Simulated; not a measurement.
**Sb_Li (site 1) in Li5SbO5 (C2/m), charge +3**

How does the lattice of Li5SbO5 (C2/m) respond to Sb_Li (site 1) at charge +3, and which states lie at the filling edge? The model is a cell of 88 host atoms with 1 Li taken out and 1 Sb put in.

Method: plane-wave PAW DFT, PBEsol; relaxation and single points of a defect supercell at fixed charge in a uniform background.

### Step 1. Set-up

The cell holds 88 atoms: 39 Li, 9 Sb and 40 O. Cell: a = 10.478 Å, b = 10.478 Å, c = 11.601 Å, α = 107.4°, β = 107.4°, γ = 45.2°. It derives from Li5SbO5 (space group C2/m). Nearest the centre at fractional (0.656, 0.656, 0.570): Sb81 at 0.00 Å, O73 at 2.00 Å, O66 at 2.05 Å, O44 at 2.05 Å, O87 at 2.07 Å, O85 at 2.22 Å, Li47 at 2.62 Å, Li25 at 2.62 Å. The cell carries charge +3.

Known beforehand: the electronic dielectric constant, (3.28, 3.42, 3.24), and the static one, principal values (10.17, 11.71, 14.19), from a response run on this crystal (DFPT, PBEsol) at that run's own cell.

The cell's shortest repeat is 8.1 Å.

The run is spin-polarised, with the moment locked to 1 μB.

### Step 2. Relaxing the atoms, PBEsol

Random displacements of about 0.05 Å break the site symmetry at the start, so that the relaxation can reach a distorted minimum if there is one. Forces are taken at one point at (¼, ¼, ¼). The cell holds 3 electrons fewer than the neutral one, with a uniform background that keeps it neutral on the whole. The electron count is odd, so at least one spin is unpaired; this run locks the moment at 1 μB.

Contents of qp3_M1.relax/input.yaml:

```yaml
crystal:
  lattice:
    - [9.67252098, -4.02857631, -0.00426999]
    - [9.67252098, 4.02857631, -0.00426999]
    - [-3.76185093, 0.0, 10.97365032]
  atoms:
    - { symbol: Li, position: [0.14416166, 0.14416166, 0.32854629] }
    - { symbol: Li, position: [0.0, 0.0, 0.25] }
    - { symbol: Li, position: [0.34427385, 0.34427385, 0.43001391] }
    - { symbol: Li, position: [0.15572615, 0.15572615, 0.06998609] }
    - { symbol: Li, position: [0.35583834, 0.35583834, 0.17145371] }
    - { symbol: Sb, position: [0.0, 0.0, 0.0] }
    - { symbol: O, position: [0.07251339, 0.07251339, 0.41288109] }
    - { symbol: O, position: [0.25, 0.25, 0.0] }
    - { symbol: O, position: [0.42104472, 0.42104472, 0.34073076] }
    - { symbol: O, position: [0.07895528, 0.07895528, 0.15926924] }
    - { symbol: O, position: [0.42748661, 0.42748661, 0.08711891] }
    - { symbol: Li, position: [0.14416166, 0.14416166, 0.82854629] }
    - { symbol: Li, position: [0.0, 0.0, 0.75] }
    - { symbol: Li, position: [0.34427385, 0.34427385, 0.93001391] }
    - { symbol: Li, position: [0.15572615, 0.15572615, 0.56998609] }
    - { symbol: Li, position: [0.35583834, 0.35583834, 0.67145371] }
    - { symbol: Sb, position: [0.0, 0.0, 0.5] }
    - { symbol: O, position: [0.07251339, 0.07251339, 0.91288109] }
    - { symbol: O, position: [0.25, 0.25, 0.5] }
    - { symbol: O, position: [0.42104472, 0.42104472, 0.84073076] }
    - { symbol: O, position: [0.07895528, 0.07895528, 0.65926924] }
    - { symbol: O, position: [0.42748661, 0.42748661, 0.58711891] }
    - { symbol: Li, position: [0.14416166, 0.64416166, 0.32854629] }
    - { symbol: Li, position: [0.0, 0.5, 0.25] }
    - { symbol: Li, position: [0.34427385, 0.84427385, 0.43001391] }
    - { symbol: Li, position: [0.15572615, 0.65572615, 0.06998609] }
    - { symbol: Li, position: [0.35583834, 0.85583834, 0.17145371] }
    - { symbol: Sb, position: [0.0, 0.5, 0.0] }
    - { symbol: O, position: [0.07251339, 0.57251339, 0.41288109] }
    - { symbol: O, position: [0.25, 0.75, 0.0] }
    - { symbol: O, position: [0.42104472, 0.92104472, 0.34073076] }
    - { symbol: O, position: [0.07895528, 0.57895528, 0.15926924] }
    - { symbol: O, position: [0.42748661, 0.92748661, 0.08711891] }
    - { symbol: Li, position: [0.14416166, 0.64416166, 0.82854629] }
    - { symbol: Li, position: [0.0, 0.5, 0.75] }
    - { symbol: Li, position: [0.34427385, 0.84427385, 0.93001391] }
    - { symbol: Li, position: [0.15572615, 0.65572615, 0.56998609] }
    - { symbol: Li, position: [0.35583834, 0.85583834, 0.67145371] }
    - { symbol: Sb, position: [0.0, 0.5, 0.5] }
    - { symbol: O, position: [0.07251339, 0.57251339, 0.91288109] }
    - { symbol: O, position: [0.25, 0.75, 0.5] }
    - { symbol: O, position: [0.42104472, 0.92104472, 0.84073076] }
    - { symbol: O, position: [0.07895528, 0.57895528, 0.65926924] }
    - { symbol: O, position: [0.42748661, 0.92748661, 0.58711891] }
    - { symbol: Li, position: [0.64416166, 0.14416166, 0.32854629] }
    - { symbol: Li, position: [0.5, 0.0, 0.25] }
    - { symbol: Li, position: [0.84427385, 0.34427385, 0.43001391] }
    - { symbol: Li, position: [0.65572615, 0.15572615, 0.06998609] }
    - { symbol: Li, position: [0.85583834, 0.35583834, 0.17145371] }
    - { symbol: Sb, position: [0.5, 0.0, 0.0] }
    - { symbol: O, position: [0.57251339, 0.07251339, 0.41288109] }
    - { symbol: O, position: [0.75, 0.25, 0.0] }
    - { symbol: O, position: [0.92104472, 0.42104472, 0.34073076] }
    - { symbol: O, position: [0.57895528, 0.07895528, 0.15926924] }
    - { symbol: O, position: [0.92748661, 0.42748661, 0.08711891] }
    - { symbol: Li, position: [0.64416166, 0.14416166, 0.82854629] }
    - { symbol: Li, position: [0.5, 0.0, 0.75] }
    - { symbol: Li, position: [0.84427385, 0.34427385, 0.93001391] }
    - { symbol: Li, position: [0.65572615, 0.15572615, 0.56998609] }
    - { symbol: Li, position: [0.85583834, 0.35583834, 0.67145371] }
    - { symbol: Sb, position: [0.5, 0.0, 0.5] }
    - { symbol: O, position: [0.57251339, 0.07251339, 0.91288109] }
    - { symbol: O, position: [0.75, 0.25, 0.5] }
    - { symbol: O, position: [0.92104472, 0.42104472, 0.84073076] }
    - { symbol: O, position: [0.57895528, 0.07895528, 0.65926924] }
    - { symbol: O, position: [0.92748661, 0.42748661, 0.58711891] }
    - { symbol: Li, position: [0.64416166, 0.64416166, 0.32854629] }
    - { symbol: Li, position: [0.5, 0.5, 0.25] }
    - { symbol: Li, position: [0.84427385, 0.84427385, 0.43001391] }
    - { symbol: Li, position: [0.65572615, 0.65572615, 0.06998609] }
    - { symbol: Li, position: [0.85583834, 0.85583834, 0.17145371] }
    - { symbol: Sb, position: [0.5, 0.5, 0.0] }
    - { symbol: O, position: [0.57251339, 0.57251339, 0.41288109] }
    - { symbol: O, position: [0.75, 0.75, 0.0] }
    - { symbol: O, position: [0.92104472, 0.92104472, 0.34073076] }
    - { symbol: O, position: [0.57895528, 0.57895528, 0.15926924] }
    - { symbol: O, position: [0.92748661, 0.92748661, 0.08711891] }
    - { symbol: Li, position: [0.64416166, 0.64416166, 0.82854629] }
    - { symbol: Li, position: [0.5, 0.5, 0.75] }
    - { symbol: Li, position: [0.84427385, 0.84427385, 0.93001391] }
    - { symbol: Sb, position: [0.65572615, 0.65572615, 0.56998609] }
    - { symbol: Li, position: [0.85583834, 0.85583834, 0.67145371] }
    - { symbol: Sb, position: [0.5, 0.5, 0.5] }
    - { symbol: O, position: [0.57251339, 0.57251339, 0.91288109] }
    - { symbol: O, position: [0.75, 0.75, 0.5] }
    - { symbol: O, position: [0.92104472, 0.92104472, 0.84073076] }
    - { symbol: O, position: [0.57895528, 0.57895528, 0.65926924] }
    - { symbol: O, position: [0.92748661, 0.92748661, 0.58711891] }
  host:
    repeats: [2, 2, 2]
    atoms:
      - { symbol: Li, position: [0.28832333, 0.28832333, 0.65709259] }
      - { symbol: Li, position: [0.0, 0.0, 0.5] }
      # ... 9 more atoms of the perfect host
total_charge: 3
basis:
  ecutwfc: 420
  xc_grid: 2
hamiltonian:
  xc: pbesol
kpoints:
  mp_grid: { grid: [1, 1, 1], shift: [0.25, 0.25, 0.25] }
magnetization:
  spin_polarized: true
  initial_magnetization: 1
  spin_locking: { lock_magnetization: hard }
scf:
  occupations: { method: fixed }
  max_iter: 80
output:
  forces: true
  charged_corrections:
    epsilon: [3.28, 3.42, 3.24]
    static_epsilon: [[14.06, 0.0, 0.71], [0.0, 11.71, 0.0], [0.71, 0.0, 10.3]]
    defect_position: [0.655726, 0.655726, 0.569986]
relax:
  f_tol: 0.02
  max_steps: 80
  random_displacement: { amplitude: 0.05, seed: 3039 }
checkpoint:
  write: "../qp3_M1.relax.run"
  compress: false
  write_wavefunctions: true
  write_every: 100000
```

On the command line:

```sh
$ dft run input.yaml --threads 4 --pin off --max-ram 7536MiB --backend cpu --events-out ev --progress --plain --runs-dir out
```

Numbers of over 12 decimals in the logs are rounded to 6 here.

The program printed:

```text
[... repeated set-up lines and file paths are left out, and long positions are rounded to six places ...]
Engine: dft, aarch64-unknown-linux-gnu
Pseudopotentials: kind: paw
Pseudopotential: Li, paw, valence charge 3, recommended cutoff 420 eV (normal), Li.paw
Pseudopotential: Sb, paw, valence charge 15, recommended cutoff 420 eV (normal), Sb.paw
Pseudopotential: O, paw, valence charge 6, recommended cutoff 420 eV (normal), O.paw
Functional definition: PBEsol
  exchange = pbesol_x
  correlation = pbesol_c
Crystal: 88 atoms, lattice volume = 855.080 Å³
Basis set: ecut = 420 eV, 16739 PW (Γ), exchange–correlation on 144×144×160 points (8 copies of the dense FFT grid, shifted against one another)
Bands: 333, of which v1, the nominal top of the filled ones, is band 245 counted from 1 (244 counted from 0)
Symmetry: 1 space group operations
k-points: 1
Non-local potential: Li, projectors of the file, l = 0: 3, l = 1: 2, l = 2: 1
Non-local potential: Sb, projectors of the file, l = 0: 2, l = 1: 2, l = 2: 2, l = 3: 2
Non-local potential: O, projectors of the file, l = 0: 2, l = 1: 2, l = 2: 1
PAW form: soft (Blöchl's): semilocal exchange-correlation on the pseudo side does not see the compensation charge
PAW frozen core: Sb, regenerated for the run's functional, and the local potential with it (the file was generated under x = pbe(κ = 0.804, μ = 0.219515), c = pbe(β = 0.066725))
PAW frozen core: O, regenerated for the run's functional, and the local potential with it (the file was generated under x = pbe(κ = 0.804, μ = 0.219515), c = pbe(β = 0.066725))
PAW one-centre angular grid: Li, 110 points (default); XC on 64 Gauss nodes
PAW one-centre angular grid: Sb, 590 points (default); XC on 64 Gauss nodes
PAW one-centre angular grid: O, 110 points (default); XC on 64 Gauss nodes
Initial density: superposition of atomic densities (chi_scale 0.1, normalization cell, long waves kept (reshape's long-wave potential 0.18 eV rms))
Starting moments: Σ|m| = 1 μB on 88 of 88 sites
Initial wavefunctions: pseudopotential atomic-orbital guess
Functional: x = pbesol(κ = 0.804, μ = 0.123457), c = pbesol(β = 0.046)
SCF iter   1: F=—  HF=-88123.946444 eV  |F-HF|=—  |Δ(HF+E_count)|=         —  Δρ=4.42e-2 (↑4.23e-2 ↓4.42e-2)  dr2=6.85e1  dr2_m=1.63e-1  M=1.000 μB ∫|m|=1.043 μB  β_m=0.30  ethr=3.10e-3  ⟨swp⟩=4.0  Hψ=2110  notcnv=0  defer=168
preconditioner: auto → Resta (q_TF=auto, 2.486 Å⁻¹)  ε∞=3.1  [insulator: Δε(μ)=1.340 eV  Ē_g=15.651 eV  n_scr=214 (ndim 8)  ℏωp=22.8 eV  f_vac=0.000  ε∞_Penn≈3.1]
spin=Collinear: Resta preconditioning applied to the charge; magnetization (m = ρ↑ − ρ↓) channel mixes plain (no charge-response kernel on spin).
SCF iter   2: F=—  HF=-88110.330282 eV  |F-HF|=—  |Δ(HF+E_count)|=    1.36e1  Δρ=2.82e-2 (↑2.69e-2 ↓2.82e-2)  dr2=2.55e1  dr2_m=8.99e-2  M=1.000 μB ∫|m|=1.047 μB  β_m=0.50  ethr=3.10e-3  ⟨swp⟩=2.0  Hψ=854  notcnv=0  defer=168
[...]
SCF iter   7: F=—  HF=-88102.657103 eV  |F-HF|=—  |Δ(HF+E_count)|=   1.61e-3  Δρ=6.18e-3 (↑1.10e-3 ↓6.18e-3)  dr2=9.24e-1  dr2_m=7.37e-2  M=1.000 μB ∫|m|=1.156 μB  β_m=0.59  ethr=1.43e-4  ⟨swp⟩=2.0  Hψ=800  notcnv=0  defer=173
SCF iter   8: F=—  HF=-88102.623456 eV  |F-HF|=—  |Δ(HF+E_count)|=   3.36e-2  Δρ=3.28e-3 (↑8.67e-4 ↓3.28e-3)  dr2=2.16e-1  dr2_m=1.75e-2  M=1.000 μB ∫|m|=1.126 μB  β_m=0.60  ethr=1.43e-4  ⟨swp⟩=2.0  Hψ=510  notcnv=0  defer=173
SCF iter   9: F=—  HF=-88102.677158 eV  |F-HF|=—  |Δ(HF+E_count)|=   5.37e-2  Δρ=8.82e-3 (↑5.94e-4 ↓8.82e-3)  dr2=1.29e0  dr2_m=1.51e-1  M=1.000 μB ∫|m|=1.183 μB  β_m=0.46  ethr=4.41e-5  ⟨swp⟩=2.0  Hψ=831  notcnv=0  defer=173  recentre
SCF iter  10: F=—  HF=-88102.637109 eV  |F-HF|=—  |Δ(HF+E_count)|=   4.00e-2  Δρ=5.48e-3 (↑4.52e-4 ↓5.48e-3)  dr2=5.18e-1  dr2_m=6.03e-2  M=1.000 μB ∫|m|=1.129 μB  β_m=0.55  ethr=4.41e-5  ⟨swp⟩=2.0  Hψ=521  notcnv=0  defer=170
[...]
SCF iter  71: F=—  HF=-88102.625755 eV  |F-HF|=—  |Δ(HF+E_count)|=   2.55e-6  Δρ=6.84e-4 (↑4.08e-6 ↓6.84e-4)  dr2=7.80e-3  dr2_m=9.18e-4  M=1.000 μB ∫|m|=1.115 μB  β_m=0.00  ethr=5.77e-7  ⟨swp⟩=1.0  Hψ=500  notcnv=0  defer=166
SCF iter  72: F=—  HF=-88102.625753 eV  |F-HF|=—  |Δ(HF+E_count)|=   1.95e-6  Δρ=6.51e-4 (↑4.31e-6 ↓6.51e-4)  dr2=7.16e-3  dr2_m=8.32e-4  M=1.000 μB ∫|m|=1.115 μB  β_m=0.00  ethr=5.77e-7  ⟨swp⟩=1.0  Hψ=500  notcnv=0  defer=166
SCF iter  73: F=—  HF=-88102.625762 eV  |F-HF|=—  |Δ(HF+E_count)|=   8.94e-6  Δρ=3.89e-3 (↑1.51e-5 ↓3.89e-3)  dr2=2.30e-1  dr2_m=2.97e-2  M=1.000 μB ∫|m|=1.122 μB  β_m=0.00  ethr=5.77e-7  ⟨swp⟩=1.0  Hψ=500  notcnv=0  defer=166  recentre
SCF iter  74: F=—  HF=-88102.625782 eV  |F-HF|=—  |Δ(HF+E_count)|=   2.03e-5  Δρ=8.57e-4 (↑8.76e-6 ↓8.57e-4)  dr2=1.20e-2  dr2_m=1.43e-3  M=1.000 μB ∫|m|=1.116 μB  β_m=0.00  ethr=5.77e-7  ⟨swp⟩=1.0  Hψ=500  notcnv=0  defer=166
SCF iter  75: F=—  HF=-88102.625761 eV  |F-HF|=—  |Δ(HF+E_count)|=   2.12e-5  Δρ=7.43e-4 (↑4.95e-6 ↓7.43e-4)  dr2=9.02e-3  dr2_m=1.08e-3  M=1.000 μB ∫|m|=1.115 μB  β_m=0.03  ethr=5.77e-7  ⟨swp⟩=1.0  Hψ=500  notcnv=0  defer=166
SCF iter  76: F=—  HF=-88102.625781 eV  |F-HF|=—  |Δ(HF+E_count)|=   2.00e-5  Δρ=8.92e-4 (↑5.95e-6 ↓8.92e-4)  dr2=1.28e-2  dr2_m=1.55e-3  M=1.000 μB ∫|m|=1.116 μB  β_m=0.08  ethr=5.77e-7  ⟨swp⟩=1.0  Hψ=500  notcnv=0  defer=166
SCF iter  77: F=—  HF=-88102.625767 eV  |F-HF|=—  |Δ(HF+E_count)|=   1.42e-5  Δρ=8.72e-4 (↑3.29e-6 ↓8.72e-4)  dr2=1.17e-2  dr2_m=1.49e-3  M=1.000 μB ∫|m|=1.115 μB  β_m=0.09  ethr=5.77e-7  ⟨swp⟩=1.0  Hψ=500  notcnv=0  defer=166
SCF iter  78: F=—  HF=-88102.625750 eV  |F-HF|=—  |Δ(HF+E_count)|=   1.70e-5  Δρ=6.74e-4 (↑3.98e-6 ↓6.74e-4)  dr2=7.33e-3  dr2_m=8.91e-4  M=1.000 μB ∫|m|=1.115 μB  β_m=0.11  ethr=5.77e-7  ⟨swp⟩=1.0  Hψ=1174  notcnv=0
SCF iter  79: F=—  HF=-88102.625751 eV  |F-HF|=—  |Δ(HF+E_count)|=   1.73e-6  Δρ=7.00e-4 (↑3.35e-6 ↓7.00e-4)  dr2=7.86e-3  dr2_m=9.60e-4  M=1.000 μB ∫|m|=1.115 μB  β_m=0.56  ethr=5.77e-7  ⟨swp⟩=1.0  Hψ=1174  notcnv=0
SCF iter  80: F=—  HF=-88102.625748 eV  |F-HF|=—  |Δ(HF+E_count)|=   2.95e-6  Δρ=6.08e-4 (↑1.46e-6 ↓6.08e-4)  dr2=6.14e-3  dr2_m=7.23e-4  M=1.000 μB ∫|m|=1.115 μB  β_m=0.22  ethr=5.77e-7  ⟨swp⟩=1.0  Hψ=1174  notcnv=0
Error: did not converge after 80 iterations: dr2 = 6.14e-3 (threshold 1.00e-5), under the density mixer `msr1`, which `scf.mixing.algorithm: auto` chose by the deck's other keys (a typed `msr1` with `scf.mixing.negative_modes: turned` turns such directions [...]
```

It took 3.1 min on 4 threads of Arm Neoverse V1, shared host; peak memory 2.7 GiB.

Reading the cycles: dr2 is the Hartree energy of the density residual (eV), the measure of convergence; HF is the Harris–Foulkes estimate of the energy, which meets the free energy F at convergence.

Residual by cycle:

cycle, log10 residual and a bar from the least value:
```
        1        1.8 ##############################
        8       -0.7 #############
       15       -1.8 #####
       23       -1.0 ##########
       30       -2.1 ##
       37       -2.5 
       44       -1.2 #########
       51       -1.6 ######
       58       -1.6 ######
       66       -2.3 #
       73       -0.6 #############
       80       -2.2 ##
```

The run stopped without converging, so none of its numbers is a property of the system.

After 80 cycles the residual stands at 0.0061, against 0.77 at cycle 41 and a least value of 0.0028. The cap of 80 cycles in the input ended the loop.

The program's message: “Error: did not converge after 80 iterations: dr2 = 6.14e-3 (threshold 1.00e-5), under the density mixer `msr1`, which `scf.mixing.algorithm: auto` chose by the deck's other keys (a typed `msr1` with ` …”

[end of part 1 of 3]

[Logs are printed without paths, hosts, clocks, repeated set-up lines and the standing remarks that a program may print on its own settings, such as how far it seeks lower states.]

[Hosts, paths, dates, database ids (printed as entryN), source tags and the programs' standing remarks are cut or masked in the printed files.]

[A defect's name tells the site on which it was built; relaxed atoms can leave that site.]

[For some hosts the program warned that the k-mesh of the response run may be too coarse for force constants and the static dielectric constant; such warnings are not shown here.]
